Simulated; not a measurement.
**Collinear magnetic orders of MnO (Manganosite)**

A self-consistent run ends on one state, which hangs on the start. Several orders of MnO (Manganosite) are therefore started and their energies compared.

Main program and level: unnamed code; PBE with U = 4 eV on Mn d; plane-wave spin-polarised DFT, collinear, PAW, self-consistent single point; PAW set soft_1.

Most raw output is cut from this account.

**1. Set-up**

The structure is cubic, space group Fm-3m (No. 225). The conventional cell has a = 4.446 Å, b = 4.446 Å, c = 4.446 Å, α = 90.00°, β = 90.00°, γ = 90.00°. Nearest to Mn lie 6 O at 2.22 Å. Nearest to O lie 6 Mn at 2.22 Å. Farther neighbours and most contacts between anions are not listed.

**2. Order 1, typed as ferro +**

The first start has every moment pointing the same way.

Input file input.yaml:

```yaml
crystal:
  lattice:
    - [0.0, 2.223, 2.223]
    - [2.223, 0.0, 2.223]
    - [2.223, 2.223, 0.0]
  atoms:
    - { symbol: Mn, position: [0.0, 0.0, 0.0], spin: 4.5 }
    - { symbol: O, position: [0.5, 0.5, 0.5] }
magnetization:
  spin_polarized: true
kpoints:
  mp_grid: { grid: [10, 10, 10] }
hamiltonian:
  xc: pbe
  hubbard:
    sites: [{ species: Mn, l: d, u_eff: 4.0 }]
    projectors: ortho-atomic
  pseudopotentials: { kind: paw, paw: { folder: soft_1 } }
scf:
  occupations: { method: fermi_dirac, width: 0.05 }
checkpoint:
  write: ground.run
  compress: false
  write_wavefunctions: false
  write_every: 100000
```

Run with:

```sh
$ dft run input.yaml --threads 4 --pin off --max-ram 8192MiB --backend cpu --events-out ev --progress --plain --runs-dir out
```

It took 0.41 s on 4 threads of AMD EPYC 9R45, shared host; peak memory 0.35 GiB.

Site moment by atom:

```csv
atom,site moment (μB)
Mn1,4.28
O2,0.18
```

The run ends ferromagnetic, with moments up to 4.28 μB.

**3. Order 2, typed as antiferro q=(0,1/2,1/2) +−**

Wavevectors q are in fractions of the reciprocal vectors of the first cell as typed.

Opposed moments come next; the k mesh has the same density, so that energies compare.

To compare like with like, the orbital state of the lowest run so far is carried over.

The cell is doubled to 4 atoms to hold this order.

Input file input.yaml:

```yaml
crystal:
  lattice:
    - [0.0, 2.223, 2.223]
    - [4.446, 0.0, 4.446]
    - [4.446, 2.223, 2.223]
  atoms:
    - { symbol: Mn, position: [0.0, 0.0, 0.0], spin: 4.5 }
    - { symbol: Mn, position: [0.0, 0.5, 0.0], spin: -4.5 }
    - { symbol: O, position: [0.5, 0.0, 0.5] }
    - { symbol: O, position: [0.5, 0.5, 0.5] }
magnetization:
  spin_polarized: true
kpoints:
  mp_grid: { grid: [10, 5, 10] }
hamiltonian:
  xc: pbe
  hubbard:
    occupation_matrices:
      a0_more:
        matrix:
          - [0.9945, 0.0, 0.0, 0.0, 0.0]
          - [0.0, 0.998, 0.0, 0.0, 0.0]
          - [0.0, 0.0, 0.998, 0.0, 0.0]
          - [0.0, 0.0, 0.0, 0.9945, 0.0]
          - [0.0, 0.0, 0.0, 0.0, 0.998]
      a0_less:
        matrix:
          - [0.0911, 0.0, 0.0, 0.0, 0.0]
          - [0.0, 0.0303, 0.0, 0.0, 0.0]
          - [0.0, 0.0, 0.0303, 0.0, 0.0]
          - [0.0, 0.0, 0.0, 0.0911, 0.0]
          - [0.0, 0.0, 0.0, 0.0, 0.0303]
    sites:
      - { site: 0, l: d, u_eff: 4.0, starting_ns: [{ spin: up, occupation_matrix: a0_more }, { spin: down, occupation_matrix: a0_less }] }
      - { site: 1, l: d, u_eff: 4.0, starting_ns: [{ spin: up, occupation_matrix: a0_less }, { spin: down, occupation_matrix: a0_more }] }
    projectors: ortho-atomic
  pseudopotentials: { kind: paw, paw: { folder: soft_1 } }
scf:
  occupations: { method: fermi_dirac, width: 0.05 }
  lower_state_search: "off"
checkpoint:
  write: ground.run
  compress: false
  write_wavefunctions: false
  write_every: 100000
output:
  write_density: true
  write_potential: true
  elf: true
  volumetric_format: npy
```

Wall time 0.76 s (4 threads); peak memory 0.48 GiB; 2.5 s of CPU time.

Site moment by atom:

```csv
atom,site moment (μB)
Mn1,4.27
Mn2,-4.27
O3,-0.06
O4,0.06
```

The run ends antiferromagnetic, with moments up to 4.27 μB, 28.0 meV an atom below the first run in free energy.

**4. Run 3 (antiferro q=(0,0,1/2) +−)**

A self-consistent run from these starting moments shows which magnetic state they lead to.

The shells start from the occupation matrices of the lowest run so far, in the hope that the orders share one orbital state.

This order needs a doubled cell of 4 atoms.

This run holds the same structure in another cell (b 6.288 → 3.144 Å, c 5.445 → 6.288 Å, α 30.0 → 60.0°, β 54.7 → 60.0°).

Input file input.yaml:

```yaml
crystal:
  lattice:
    - [0.0, 2.223, 2.223]
    - [2.223, 0.0, 2.223]
    - [4.446, 4.446, 0.0]
  atoms:
    - { symbol: Mn, position: [0.0, 0.0, 0.0], spin: 4.5 }
    - { symbol: Mn, position: [0.0, 0.0, 0.5], spin: -4.5 }
    - { symbol: O, position: [0.5, 0.5, 0.25] }
    - { symbol: O, position: [0.5, 0.5, 0.75] }
magnetization:
  spin_polarized: true
kpoints:
  mp_grid: { grid: [10, 10, 5] }
hamiltonian:
  xc: pbe
  hubbard:
    occupation_matrices:
      a0_more:
        matrix:
          - [0.9943, 0.0, 0.0, -0.0001, 0.0]
          - [0.0, 0.9953, 0.0, 0.0, 0.0]
          - [0.0, 0.0, 0.998, 0.0, 0.0]
          - [-0.0001, 0.0, 0.0, 0.9945, 0.0]
          - [0.0, 0.0, 0.0, 0.0, 0.9953]
      a0_less:
        matrix:
          - [0.0915, 0.0, 0.0, 0.0009, 0.0]
          - [0.0, 0.0337, 0.0, 0.0, 0.0]
          - [0.0, 0.0, 0.0301, 0.0, 0.0]
          - [0.0009, 0.0, 0.0, 0.0905, 0.0]
          - [0.0, 0.0, 0.0, 0.0, 0.0337]
    sites:
      - { site: 0, l: d, u_eff: 4.0, starting_ns: [{ spin: up, occupation_matrix: a0_more }, { spin: down, occupation_matrix: a0_less }] }
      - { site: 1, l: d, u_eff: 4.0, starting_ns: [{ spin: up, occupation_matrix: a0_less }, { spin: down, occupation_matrix: a0_more }] }
    projectors: ortho-atomic
  pseudopotentials: { kind: paw, paw: { folder: soft_1 } }
scf:
  occupations: { method: fermi_dirac, width: 0.05 }
  lower_state_search: "off"
checkpoint:
  write: ground.run
  compress: false
  write_wavefunctions: false
  write_every: 100000
```

Run time: 4 s. Hardware: 4 threads; peak memory 0.86 GiB.

Site moment by atom:

```
atom  site moment (μB)
 Mn1              4.24
 Mn2             -4.24
  O3              0.00
  O4              0.00
```

The run ends antiferromagnetic, with moments up to 4.24 μB, 38.2 meV an atom below the first run in free energy.

**5. Run 4 (antiferro q=(0,1/2,1/2) +−)**

The same order again, its shells started from the orbital state of the lowest run.

Input file input.yaml:

```yaml
crystal:
  lattice:
    - [0.0, 2.223, 2.223]
    - [4.446, 0.0, 4.446]
    - [4.446, 2.223, 2.223]
  atoms:
    - { symbol: Mn, position: [0.0, 0.0, 0.0], spin: 4.5 }
    - { symbol: Mn, position: [0.0, 0.5, 0.0], spin: -4.5 }
    - { symbol: O, position: [0.5, 0.0, 0.5] }
    - { symbol: O, position: [0.5, 0.5, 0.5] }
magnetization:
  spin_polarized: true
kpoints:
  mp_grid: { grid: [10, 5, 10] }
hamiltonian:
  xc: pbe
  hubbard:
    occupation_matrices:
      a0_more:
        matrix:
          - [0.9936, 0.0001, 0.0001, 0.0, -0.0003]
          - [0.0001, 0.9966, -0.0001, 0.0003, -0.0001]
          - [0.0001, -0.0001, 0.9966, -0.0003, -0.0001]
          - [0.0, 0.0003, -0.0003, 0.9936, 0.0]
          - [-0.0003, -0.0001, -0.0001, 0.0, 0.9966]
      a0_less:
        matrix:
          - [0.1004, -0.0009, -0.0009, 0.0, 0.0018]
          - [-0.0009, 0.0327, -0.0003, -0.0015, -0.0003]
          - [-0.0009, -0.0003, 0.0327, 0.0015, -0.0003]
          - [0.0, -0.0015, 0.0015, 0.1004, 0.0]
          - [0.0018, -0.0003, -0.0003, 0.0, 0.0327]
    sites:
      - { site: 0, l: d, u_eff: 4.0, starting_ns: [{ spin: up, occupation_matrix: a0_more }, { spin: down, occupation_matrix: a0_less }] }
      - { site: 1, l: d, u_eff: 4.0, starting_ns: [{ spin: up, occupation_matrix: a0_less }, { spin: down, occupation_matrix: a0_more }] }
    projectors: ortho-atomic
  pseudopotentials: { kind: paw, paw: { folder: soft_1 } }
scf:
  occupations: { method: fermi_dirac, width: 0.05 }
  lower_state_search: "off"
checkpoint:
  write: ground.run
  compress: false
  write_wavefunctions: false
  write_every: 100000
```

Run time: 1.9 s. Hardware: 4 threads; peak memory 0.79 GiB; 7 s of CPU time.

The run ends antiferromagnetic, with moments up to 4.27 μB, 28.1 meV an atom below the first run in free energy.

It lies 0.117 meV an atom below the earlier run of this order.

**6. Start 5: ferro +**

An open shell under U can end in several orbital states, so this order is run again from the occupation matrices of the lowest run so far.

Changes to input.yaml since step 5:

```diff
@@ -3,8 +3,6 @@
     - [0.0, 2.223, 2.223]
-    - [4.446, 0.0, 4.446]
-    - [4.446, 2.223, 2.223]
+    - [2.223, 0.0, 2.223]
+    - [2.223, 2.223, 0.0]
   atoms:
     - { symbol: Mn, position: [0.0, 0.0, 0.0], spin: 4.5 }
-    - { symbol: Mn, position: [0.0, 0.5, 0.0], spin: -4.5 }
-    - { symbol: O, position: [0.5, 0.0, 0.5] }
     - { symbol: O, position: [0.5, 0.5, 0.5] }
@@ -13,3 +11,3 @@
 kpoints:
-  mp_grid: { grid: [10, 5, 10] }
+  mp_grid: { grid: [10, 10, 10] }
 hamiltonian:
@@ -34,3 +32,2 @@
       - { site: 0, l: d, u_eff: 4.0, starting_ns: [{ spin: up, occupation_matrix: a0_more }, { spin: down, occupation_matrix: a0_less }] }
-      - { site: 1, l: d, u_eff: 4.0, starting_ns: [{ spin: up, occupation_matrix: a0_less }, { spin: down, occupation_matrix: a0_more }] }
     projectors: ortho-atomic
```

It took 1.3 s on 4 threads; peak memory 0.49 GiB; 4.5 s of CPU time.

The run ends ferromagnetic, with moments up to 4.28 μB.

It ends on the same state as the earlier run of this order.

**7. Energies of the orders**

Lowest of the starts tried; no proof of the ground state. Ranking, by row:

```
               typed order        final state  order kept  energy over the lowest (meV an atom)  energy (meV a magnetic atom)  largest moment (μB)  net moment (μB a cell)  atoms
  antiferro q=(0,0,1/2) +-  antiferromagnetic         yes                                     0                             0                4.238                       0      4
antiferro q=(0,1/2,1/2) +-  antiferromagnetic         yes                                 10.26                         20.52                4.268                       0      4
                   ferro +      ferromagnetic         yes                                 38.23                         76.47                 4.28                       5      2
```

**8. Do the couplings give these energies?**

Couplings from a run on the lowest state (constrained moments), for some of the shells:

| pair | distance (Å) | mean J (meV) | range within the shell (meV) |
| --- | --- | --- | --- |
| Mn–Mn | 3.14 | -3.57 | 0.71 |
| Mn–Mn | 4.45 | -2.45 | 0 |
| Mn–Mn | 5.45 | -0.0144 | 0.011 |
| Mn–Mn | 6.29 | -0.0757 | 0.0073 |
| Mn–Mn | 7.03 | -0.0403 | 0.0065 |
| Mn–Mn | 7.70 | -0.00636 | 0 |
| Mn–Mn | 8.32 | -0.00106 | 0 |
| Mn–Mn | 8.89 | 0.00539 | 0 |

With E = −Σ J e·e over ordered pairs, summed pair by pair out to 9.43 Å, the orders cost (meV a magnetic atom):

```
               typed order  self-consistent  from the couplings
  antiferro q=(0,0,1/2) +-              0.0                 0.0
antiferro q=(0,1/2,1/2) +-             20.5                19.2
                   ferro +             76.5                78.2
```

**9. What came out**

* lowest state found: antiferromagnetic (typed antiferro q=(0,0,1/2) +−)
* largest site moment in that state: 4.24 μB
* net moment a cell in that state: 0 μB
* next state: antiferromagnetic, 20.5 meV a magnetic atom higher

What this shows: Of the runs that finished, the antiferromagnetic state from the start «antiferro q=(0,0,1/2) +−» lies lowest, with moments up to 4.24 μB, 21 meV a magnetic atom below the next, another antiferromagnetic state. The moments on Mn change by no more than 1 % between the orders, so they keep their size. The couplings rank the orders as the self-consistent runs do; the largest miss is 1.75 meV, on an order at 76.5 meV.

**Limits.** Only the starts of this study were tried; further patterns, canted and longer-period orders are not in the ranking. The cell is a database entry; whether it is the phase that this substance takes at low temperature was not checked, so the results belong to this structure alone. The program's own search for lower states was off in the run that this rests on. The orders may have ended in unlike orbital states under U, so the ranking may not be one of magnetic orders alone and the state may not be the lowest.

[Logs and program files are shortened in this print: banners, set-up blocks, solver, clock and traceback lines can be left out without a mark of their own.]

[Logs are printed without paths, hosts, clocks, repeated set-up lines and the standing remarks that a program may print on its own settings, such as how far it seeks lower states.]

[Hosts, paths, dates, database ids (printed as entryN), source tags and the programs' standing remarks are cut or masked in the printed files.]

[Where a cell is said to come from a database of computed structures, the database is the Materials Project.]
